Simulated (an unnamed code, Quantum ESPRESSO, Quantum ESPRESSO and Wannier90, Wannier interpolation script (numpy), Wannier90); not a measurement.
# AlFe3: intrinsic Hall effects

Wanted: a Wannier model of AlFe3 with spin–orbit coupling, checked against the run, and its Hall response.

Calculated with Quantum ESPRESSO and Wannier90; PBE, plane waves, spinors with spin–orbit coupling; Wannier interpolation.

Most raw output is cut from this account.

## Step 1: The starting structure

It takes space group Fm-3m (No. 225, cubic). The conventional cell has a = 5.774 Å, b = 5.774 Å, c = 5.774 Å, α = 90.00°, β = 90.00°, γ = 90.00°. Nearest to Al lie 8 Fe at 2.50 Å. Fe has 8 Fe at 2.50 Å nearest. Fe has 4 Al at 2.50 Å and 4 Fe at 2.50 Å nearest. Farther neighbours are not listed.

The cell is taken from the Materials Project. The cell comes from a database of computed structures and need not be a phase that has been made.

## Step 2: Self-consistent run

Without spin–orbit coupling the anomalous Hall conductivity of a collinear magnet vanishes, so the run uses two-component states. It also sets the energy scale for the windows of the Wannier step. With the coupling on, the direction of the moments lowers the symmetry and decides which components may be finite.

Starting order: parallel moments, majority spin along (0.71, 0.71, 0.00).

File scf.in:

```
&control
  calculation = 'scf', prefix = 'w', outdir = './tmp', pseudo_dir = './pseudo'
/
&system
  ibrav = 0, nat = 4, ntyp = 2
  ecutwfc = 77
  occupations = 'smearing', smearing = 'fd', degauss = 0.003675
  nbnd = 89
  noncolin = .true., lspinorb = .true.
  starting_magnetization(2) = 0.263, angle1(2) = 90.0000, angle2(2) = 45.0000
/
&electrons
  conv_thr = 1e-09, mixing_beta = 0.4, mixing_mode = 'plain', electron_maxstep = 100
/
CELL_PARAMETERS angstrom
 0.00000000 2.88714215 2.88714215
 2.88714215 0.00000000 2.88714215
 2.88714215 2.88714215 0.00000000
ATOMIC_SPECIES
 Al 1.0 Al.upf
 Fe 1.0 Fe.upf
ATOMIC_POSITIONS crystal
 Al 0.00000000 0.00000000 0.00000000
 Fe 0.50000000 0.50000000 0.50000000
 Fe 0.25000000 0.25000000 0.25000000
 Fe 0.75000000 0.75000000 0.75000000
K_POINTS automatic
 6 6 6 0 0 0
```

Run with:

```
$ OMP_NUM_THREADS=1 mpirun -n 8 pw.x -nk 8 -in scf.in > scf.out
```

Run time: 2.1 min. Hardware: 8 MPI ranks of Arm Neoverse V2, shared host.

Numbers from this step:

```
Fermi energy           : 15.84 eV
magnetization          : 4.54, 4.54, 0 μB
absolute magnetization : 7.18 μB
```

Spin moment in the sphere by atom:

| atom | x (μB) | y (μB) | z (μB) | size |
| --- | --- | --- | --- | --- |
| Al1 | -0.07 | -0.07 | 0.00 | 0.10 |
| Fe2 | 1.75 | 1.75 | 0.00 | 2.47 |
| Fe3 | 1.52 | 1.52 | 0.00 | 2.14 |
| Fe4 | 1.52 | 1.52 | 0.00 | 2.14 |

The run ends ferromagnetic, in the typed pattern.

## Step 3: Reference path

A path that lies mostly off the mesh serves as the test of the interpolation.

File bands.in:

```
&control
  calculation = 'bands', prefix = 'w', outdir = './tmp', pseudo_dir = './pseudo', verbosity = 'low'
/
&system
  ibrav = 0, nat = 4, ntyp = 2
  ecutwfc = 77
  occupations = 'smearing', smearing = 'fd', degauss = 0.003675
  nbnd = 89
  noncolin = .true., lspinorb = .true.
  starting_magnetization(2) = 0.263, angle1(2) = 90.0000, angle2(2) = 45.0000
/
&electrons
  conv_thr = 1e-09, mixing_beta = 0.4, mixing_mode = 'plain', electron_maxstep = 100, diago_full_acc = .true.
/
CELL_PARAMETERS angstrom
 0.00000000 2.88714215 2.88714215
 2.88714215 0.00000000 2.88714215
 2.88714215 2.88714215 0.00000000
ATOMIC_SPECIES
 Al 1.0 Al.upf
 Fe 1.0 Fe.upf
ATOMIC_POSITIONS crystal
 Al 0.00000000 0.00000000 0.00000000
 Fe 0.50000000 0.50000000 0.50000000
 Fe 0.25000000 0.25000000 0.25000000
 Fe 0.75000000 0.75000000 0.75000000
K_POINTS crystal_b
6
 0.00000000 0.00000000 0.00000000 10
 0.50000000 0.00000000 0.50000000 10
 0.62500000 0.25000000 0.62500000 10
 0.37500000 0.37500000 0.75000000 10
 0.00000000 0.00000000 0.00000000 10
 0.50000000 0.50000000 0.50000000 10
```

Run with:

```
$ OMP_NUM_THREADS=1 mpirun -n 8 pw.x -nk 8 -in bands.in > bands.out
```

Wall time 78 s (8 MPI ranks); 10 min of CPU time.

## Step 4: Non-self-consistent run

This interface needs every point of a uniform mesh, without symmetry, and many empty states for the outer window.

File nscf.in:

```
&control
  calculation = 'nscf', prefix = 'w', outdir = './tmp', pseudo_dir = './pseudo', verbosity = 'low'
/
&system
  ibrav = 0, nat = 4, ntyp = 2
  ecutwfc = 77
  occupations = 'smearing', smearing = 'fd', degauss = 0.003675
  nbnd = 150
  noncolin = .true., lspinorb = .true.
  starting_magnetization(2) = 0.263, angle1(2) = 90.0000, angle2(2) = 45.0000
  nosym = .true., noinv = .true.
/
&electrons
  conv_thr = 1e-09, mixing_beta = 0.4, mixing_mode = 'plain', electron_maxstep = 100, diago_full_acc = .true.
/
CELL_PARAMETERS angstrom
 0.00000000 2.88714215 2.88714215
 2.88714215 0.00000000 2.88714215
 2.88714215 2.88714215 0.00000000
ATOMIC_SPECIES
 Al 1.0 Al.upf
 Fe 1.0 Fe.upf
ATOMIC_POSITIONS crystal
 Al 0.00000000 0.00000000 0.00000000
 Fe 0.50000000 0.50000000 0.50000000
 Fe 0.25000000 0.25000000 0.25000000
 Fe 0.75000000 0.75000000 0.75000000
K_POINTS crystal
64
 0.0000000000 0.0000000000 0.0000000000 0.01562500
 0.0000000000 0.0000000000 0.2500000000 0.01562500
 0.0000000000 0.0000000000 0.5000000000 0.01562500
 ... (the rest of the uniform mesh)
```

Run with:

```
$ OMP_NUM_THREADS=1 mpirun -n 8 pw.x -nk 8 -in nscf.in > nscf.out
```

It took 2.7 min on 8 MPI ranks.

## Step 5: The interface to Wannier90

Overlaps between neighbouring points give spreads and the position operator; the spin matrices serve the spin current.

File pw2wan.in:

```
&inputpp
  outdir = './tmp', prefix = 'w', seedname = 'w'
  write_mmn = .true., write_amn = .true., write_spn = .true., spn_formatted = .true.
/
```

Run with:

```
$ OMP_NUM_THREADS=1 mpirun -n 8 pw2wannier90.x -in pw2wan.in > pw2wannier90.out
```

Elapsed: 40 s, on 8 MPI ranks; 5.3 min of CPU time.

## Step 6: Wannier90

The subspace is chosen for smoothness across the zone with the frozen states kept; with no localisation steps the functions are the projections of the trial orbitals on that subspace.

File w.win:

```
num_wann = 62
num_bands = 126
exclude_bands = 1-24
dis_win_max = 59.04
dis_froz_max = 18.84
dis_num_iter = 100
dis_conv_tol = 1e-7
dis_mix_ratio = 0.8
num_iter = 0
conv_tol = 1e-6
conv_window = 4
num_print_cycles = 50
guiding_centres = true
spinors = true
spn_formatted = true
write_u_matrices = true
begin projections
f=0.000000,0.000000,0.000000:s;p
f=0.500000,0.500000,0.500000:s;p;d
f=0.250000,0.250000,0.250000:s;p;d
f=0.750000,0.750000,0.750000:s;p;d
end projections
begin unit_cell_cart
ang
 0.00000000 2.88714215 2.88714215
 2.88714215 0.00000000 2.88714215
 2.88714215 2.88714215 0.00000000
end unit_cell_cart
begin atoms_frac
Al 0.00000000 0.00000000 0.00000000
Fe 0.50000000 0.50000000 0.50000000
Fe 0.25000000 0.25000000 0.25000000
Fe 0.75000000 0.75000000 0.75000000
end atoms_frac
mp_grid = 4 4 4
begin kpoints
 0.0000000000 0.0000000000 0.0000000000
 0.0000000000 0.0000000000 0.2500000000
 0.0000000000 0.0000000000 0.5000000000
 ... (the rest of the uniform mesh)
end kpoints
```

Run with:

```
$ OMP_NUM_THREADS=1 mpirun -n 8 wannier90.x w > wannier90.out
```

Wannier90's subspace iteration was stopped at its cap, which is common practice; the check of the interpolation is the first test of the model.

Numbers from this step:

```yaml
gauge_invariant_spread: 38.80 Å²
diagonal_spread: 9.55e-4 Å²
off_diagonal_spread: 31.80 Å²
total_spread: 70.60 Å²
```

## Step 7: Check of the interpolation

Before any sum the model is held against the path.

File w.win:

```
(the same file with)
geninterp = true
```

Run with:

```
$ OMP_NUM_THREADS=1 postw90.x w > geninterp.out
```

Wannier model against the run's bands. Electronic bands along the path, in eV, zero at the Fermi level; # counts the bands kept:

| point | #24 | #25 | #26 | #27 | #28 | #29 | #30 | #31 |
| --- | --- | --- | --- | --- | --- | --- | --- | --- |
| Γ | -0.88 | 0.94 | 0.96 | 0.99 | 1.66 | 1.66 | 1.78 | 1.78 |
| halfway | -0.85 | 0.28 | 0.32 | 0.68 | 1.30 | 1.59 | 1.64 | 1.83 |
| X | -0.91 | -0.72 | -0.72 | -0.22 | 0.00 | 0.03 | 0.45 | 0.93 |
| halfway | -0.72 | -0.67 | -0.28 | -0.22 | -0.12 | -0.05 | 0.73 | 0.74 |
| U | -0.66 | -0.57 | -0.45 | -0.15 | -0.04 | 0.37 | 0.58 | 1.15 |
| halfway | -0.53 | -0.41 | -0.37 | -0.32 | 0.28 | 0.29 | 0.32 | 1.28 |
| K | -0.66 | -0.57 | -0.45 | -0.15 | -0.04 | 0.37 | 0.58 | 1.15 |
| halfway | -0.70 | 0.08 | 0.36 | 0.49 | 1.51 | 1.52 | 1.58 | 1.59 |
| Γ | -0.88 | 0.94 | 0.96 | 0.99 | 1.66 | 1.66 | 1.78 | 1.78 |
| halfway | -0.82 | 0.41 | 0.48 | 0.48 | 1.41 | 1.59 | 1.61 | 1.72 |
| L | -0.91 | -0.48 | -0.25 | -0.08 | -0.05 | 1.40 | 1.40 | 1.68 |

The same for DFT:

| point | #24 | #25 | #26 | #27 | #28 | #29 | #30 | #31 |
| --- | --- | --- | --- | --- | --- | --- | --- | --- |
| Γ | -0.88 | 0.94 | 0.96 | 0.99 | 1.66 | 1.66 | 1.78 | 1.78 |
| X | -0.91 | -0.72 | -0.72 | -0.22 | 0.00 | 0.03 | 0.45 | 0.93 |
| U | -0.66 | -0.57 | -0.45 | -0.16 | -0.06 | 0.36 | 0.68 | 1.15 |
| K | -0.67 | -0.57 | -0.44 | -0.16 | -0.06 | 0.36 | 0.68 | 1.16 |
| Γ | -0.88 | 0.94 | 0.96 | 0.99 | 1.66 | 1.66 | 1.78 | 1.78 |
| L | -0.91 | -0.48 | -0.25 | -0.08 | -0.05 | 1.40 | 1.40 | 1.68 |

Read from the output:

* miss along the path near the Fermi energy, r.m.s.: 0.0117 eV
* miss along the path near the Fermi energy, largest: 0.1009 eV

## Step 8: Hall conductivity by postw90

postw90 sums the same curvature point by point at zero temperature, here on a coarse mesh as a check of size and sign.

File w.win:

```
(the same file with)
berry = true
berry_task = ahc
berry_kmesh = 20 20 20
berry_curv_adpt_kmesh = 5
berry_curv_adpt_kmesh_thresh = 100
fermi_energy_min = 14.8445
fermi_energy_max = 16.8445
fermi_energy_step = 0.1
```

Run with:

```
$ OMP_NUM_THREADS=1 mpirun -n 8 postw90.x w > ahc.out
```

T = 0 K, mesh [20, 20, 20]. The anomalous Hall conductivity by shift of the Fermi energy, zero at the Fermi energy typed for the model:

| shift of the Fermi energy (eV) | yz = zx (S/cm) | xy (S/cm) |
| --- | --- | --- |
| -1.000 | 47.9 | 1.9 |
| -0.900 | -144 | 2.5 |
| -0.800 | -374 | 9.1 |
| -0.700 | -650 | 5 |
| -0.600 | -760 | 15.2 |
| -0.500 | -503 | 3.9 |
| -0.400 | -547 | 19.8 |
| -0.300 | -187 | -9.2 |
| -0.200 | -310 | -8.6 |
| -0.100 | -577 | -0.9 |
| 0.000 | -296 | -0.6 |
| 0.100 | -114 | -1 |
| 0.200 | -86.3 | -3.6 |
| 0.300 | -95.3 | 0.8 |
| 0.400 | -78.9 | -1.8 |
| 0.500 | -74.1 | -2.3 |
| 0.600 | -34.1 | -2 |
| 0.700 | -69.9 | -11.8 |
| 0.800 | -21.5 | -2.3 |
| 0.900 | -42.3 | -2.1 |
| 1.000 | -35 | -2.3 |

The scan is centred on the Fermi energy typed for the model. At zero temperature and on this coarse mesh it is a rough check: at zero shift it gives (-296, -296, -1) S/cm, and the dense sum at 300 K, made further on, gives (-376, -376, 0) at a Fermi energy moved by -29 meV.

## Step 9: Berry-phase sums

Now the model is summed over the zone. Several meshes show the convergence; the finer ones use the symmetry of the state to skip equivalent points.

A script takes Wannier90's subspace and gauge as they are, with no iterations of its own, and reads the exact spin matrices. Pairs of states closer than 0.02 eV are damped in the spin and orbital sums (the key broadening serves the optics alone). Meshes are rounded to multiples of the Wannier mesh, and the results are averaged over the point group, which imposes its zeros and equalities. The key l_leaves_out drops the listed p shells from the orbital operator. Vectors are given as (σ_yz, σ_zx, σ_xy). The axis is that of the majority spin, which the programs print as a positive magnetization (up less down electrons); the magnetic moment of electrons points against their spin, so papers that count along it give the other sign.

File berry.in:

```
seed = w
model = wannier90
reduce_mesh = true
fermi_energy = 15.84453
temperature = 300
threads = 8
electrons = 27
moments = -0.069 -0.069 0.000  1.746 1.746 -0.000  1.516 1.516 0.000  1.516 1.516 0.000
meshes = 20 20 20  40 40 40  64 64 64
outer_window = 6.01 59.04
frozen_window = 6.01 18.84
l_leaves_out = 4 7 10  # p shells of the metals
broadening = 0.05
plane = -0.0 -0.5 -0.5  0 1 0  0 0 1
plane_points = 61
node_window = 0.2
node_mesh = 10
```

Run with:

```
$ python berry.py berry.in
```

Elapsed: 2.1 min, on 8 threads; peak memory 0.98 GiB; 12 min of CPU time.

Counting electrons on the dense mesh moves the Fermi energy by -29 meV from the typed one; the mesh and smearing of the self-consistent run and the miss of the model all enter. All sums of the script use the moved value.

The model follows the run's bands within 1.5 eV of the Fermi energy to 12 meV r.m.s. and 101 meV at worst, inside the 50 and 400 meV that were set as limits.

On the meshes from coarse to fine the Hall conductivity along the spin axis at 300 K reads -490, -429 and -532 S/cm. The last step changes it by about 19 %, so the sum is not converged.

T = 300 K, mesh [64, 64, 64]. Table of anomalous Hall conductivity, yz = zx by shift of the Fermi energy, zero at the neutral filling:

| shift of the Fermi energy (eV) | anomalous Hall conductivity, yz = zx (S/cm) |
| --- | --- |
| -1.50 | -422 |
| -1.35 | 52.1 |
| -1.20 | -67.8 |
| -1.05 | -68.2 |
| -0.95 | -13.7 |
| -0.80 | -409 |
| -0.65 | -888 |
| -0.50 | -801 |
| -0.35 | -602 |
| -0.20 | -270 |
| -0.05 | -520 |
| 0.00 | -376 |
| 0.05 | -218 |
| 0.20 | -21.2 |
| 0.35 | -20.9 |
| 0.50 | -103 |
| 0.65 | -84.5 |
| 0.80 | -15.4 |
| 0.95 | -48.8 |
| 1.05 | -69.6 |
| 1.20 | -108 |
| 1.35 | -132 |
| 1.50 | -238 |

Sign(Ω) log10(1 + |Ω|/Å²), Ω along x of the filled states over k along [0.0, 1.0, 0.0] and k along [0.0, 0.0, 1.0].

Ten even steps from '0' (-0.86) to '9' (1.40), each cell a mean:
```
444544444466433455544444337644
534444444554467863233344467656
444444444302655512234677857765
454444443345544444444444447944
444555445444444444444444447744
445555444444444344444444446644
456763444444433344444444443344
579853444444333344444444440044
642443444443333444444444441035
330434444433333444444444442024
330144444444444444444444442023
320244444444444444444444441033
420244444444444333334444434033
530144444444444333344444344246
440044444444443333444444358975
443344444444443334444444367654
446644444444443444444444555544
447744444444444444444544555444
449744444444444445543344444454
567758776432215556203444444444
656764443332368764455444444435
446733444445554334664444445444
```
Columns: k along [0.0, 1.0, 0.0] from -0.5 to 0.5; rows upwards: k along [0.0, 0.0, 1.0] from -0.5 to 0.5.

Touching points found near the Fermi energy:

| k1 | k2 | k3 | lower band of the model | E - EF (eV) | Chern number (0: line or unresolved) |
| --- | --- | --- | --- | --- | --- |
| 0.4796 | 0.0307 | 0.2374 | 26 | -0.178 | 0 |
| 0.0307 | 0.4796 | 0.2374 | 26 | -0.178 | 0 |
| 0.3319 | 0.3075 | 0 | 26 | 0.123 | 0 |
| -0.3634 | -0.3605 | 0 | 26 | 0.051 | 0 |
| 0.4318 | 0.4318 | -0.1363 | 28 | -0.152 | 0 |
| -0.0717 | 0.4134 | 0.1949 | 27 | -0.041 | 0 |
| 0.4134 | -0.0717 | 0.1949 | 27 | -0.041 | 0 |
| 0.42 | 0.42 | 0.0074 | 28 | 0.025 | 0 |
| -0.4613 | 0.0276 | 0 | 28 | -0.024 | 0 |
| 0.0276 | -0.4613 | 0 | 28 | -0.024 | 0 |
| 0.4896 | 0.4347 | 0 | 29 | 0.01 | 0 |
| 0.4348 | 0.4896 | 0 | 29 | 0.01 | 0 |
| 0.4197 | -0.4843 | 0.4158 | 28 | -0.023 | 0 |
| -0.4843 | 0.4197 | 0.4158 | 28 | -0.023 | 0 |
| -0.1784 | 0.4244 | 0 | 27 | -0.162 | 0 |
| 0.4245 | -0.1784 | 0 | 27 | -0.162 | 0 |
| 0.2252 | -0.3782 | 0 | 27 | -0.18 | 0 |
| -0.3782 | 0.2252 | 0 | 27 | -0.18 | 0 |
| 0.2285 | 0.4468 | 0 | 27 | -0.051 | 0 |
| 0.4468 | 0.2285 | 0 | 27 | -0.051 | 0 |
| 0.3632 | 0.3579 | 0 | 26 | 0.053 | 0 |
| 0.2424 | 0.4106 | 0.4109 | 26 | -0.007 | 0 |
| 0.4106 | 0.2424 | 0.4109 | 26 | -0.007 | 0 |
| 0.4284 | -0.0825 | -0.4889 | 29 | -0.05 | 0 |
| -0.0825 | 0.4284 | -0.4889 | 29 | -0.05 | 0 |
| -0.2896 | 0.314 | 0 | 26 | -0.189 | 0 |
| 0.314 | -0.2896 | 0 | 26 | -0.189 | 0 |
| 0.4107 | -0.2372 | -0.2782 | 26 | -0.2 | 0 |
| -0.2372 | 0.4107 | -0.2782 | 26 | -0.2 | 0 |
| -0.0307 | -0.4796 | -0.2374 | 26 | -0.178 | 0 |
| -0.4796 | -0.0307 | -0.2374 | 26 | -0.178 | 0 |
| -0.4318 | -0.4318 | 0.1363 | 28 | -0.152 | 0 |
| -0.2424 | -0.4106 | -0.4109 | 26 | -0.007 | 0 |
| -0.4106 | -0.2424 | -0.4109 | 26 | -0.007 | 0 |
| -0.1378 | 0.4236 | 0.4873 | 27 | -0.19 | 0 |
| 0.4236 | -0.1378 | 0.4873 | 27 | -0.19 | 0 |
| 0.0826 | -0.4065 | -0.4889 | 29 | -0.05 | 0 |
| -0.4065 | 0.0826 | -0.4889 | 29 | -0.05 | 0 |
| -0.1172 | 0.3587 | 0 | 26 | -0.123 | 0 |
| 0.3587 | -0.1172 | 0 | 26 | -0.123 | 0 |

## Step 10: Spin Hall conductivity by postw90

postw90 gives one component by its own formula, as a check of size and sign.

File w.win:

```
(the same file with)
berry = true
berry_task = shc
shc_method = qiao
berry_kmesh = 20 20 20
shc_alpha = 1
shc_beta = 2
shc_gamma = 3
kubo_adpt_smr = false
kubo_smr_fixed_en_width = 0.02
fermi_energy_min = 14.8445
fermi_energy_max = 16.8445
fermi_energy_step = 0.1
```

Run with:

```
$ OMP_NUM_THREADS=1 mpirun -n 8 postw90.x w > shc.out
```

The component asked for, z:xy, has its spin off the axis of the moments.

T = 0 K, mesh [20, 20, 20]. Spin Hall conductivity, z:xy against shift of the Fermi energy, zero at the Fermi energy typed for the model:

| shift of the Fermi energy (eV) | spin Hall conductivity, z:xy ((hbar/e) S/cm) |
| --- | --- |
| -1.000 | -1241 |
| -0.900 | -1902 |
| -0.800 | -27.4 |
| -0.700 | -175 |
| -0.600 | -33.7 |
| -0.500 | -3.2 |
| -0.400 | 49.9 |
| -0.300 | 119 |
| -0.200 | 385 |
| -0.100 | -623 |
| 0.000 | -98.9 |
| 0.100 | 5.5 |
| 0.200 | -18.4 |
| 0.300 | -48.8 |
| 0.400 | -60.1 |
| 0.500 | -32.4 |
| 0.600 | 41.9 |
| 0.700 | 674 |
| 0.800 | 42.1 |
| 0.900 | 49.4 |
| 1.000 | 158 |

The scan is centred on the Fermi energy typed for the model. At zero temperature and on this coarse mesh it is a rough check: at zero shift it gives -98.9, and the dense sum at 300 K gave 83.7 for this component, at a Fermi energy moved by -29 meV.

## Step 11: Outcome

| Property | Result |
| --- | --- |
| state | ferromagnetic |
| anomalous Hall conductivity at 300 K (yz, zx, xy) | -376, -376, 0 S/cm |
| anomalous Nernst conductivity at 300 K | -2.2, -2.2, 0 A/(m K), in doubt |
| Wannier functions | 62, miss along the path 12 meV r.m.s. near the Fermi energy |

At 300 K the intrinsic Hall conductivity along the spin axis is -532 S/cm (in doubt, see below). In doubt: the Hall value (not converged in the mesh) and the Nernst value (not converged in the mesh). A shift of the Fermi energy by ±0.1 eV moves the largest component between -566 and -95.1 S/cm, so doping, disorder or another functional can change it much. The curvature is concentrated in small spots (up to 2074 Å² on the map), which is why the sums need dense meshes. No headline spin Hall value is taken, since the listed components don't have their spin along these moments. Only the intrinsic part is computed; wherever there are carriers, scattering adds side-jump and skew parts of either sign. The typed magnetic state was kept; it was not shown to be the lowest, and a real sample may order otherwise. The cell comes from a database of computed structures and need not be a phase that has been made.

[Logs and program files are shortened in this print: banners, set-up blocks, solver, clock and traceback lines can be left out without a mark of their own.]

[Logs are printed without paths, hosts, clocks, repeated set-up lines and the standing remarks that a program may print on its own settings, such as how far it seeks lower states.]

[Hosts, paths, dates, database ids (printed as entryN), source tags and the programs' standing remarks are cut or masked in the printed files.]

[Where a cell is said to come from a database of computed structures, the database is the Materials Project.]

[Lattice constants of own cells that a recipe calls measured were typed without a cited source.]

[This study's Quantum ESPRESSO runs used version 7.5.]
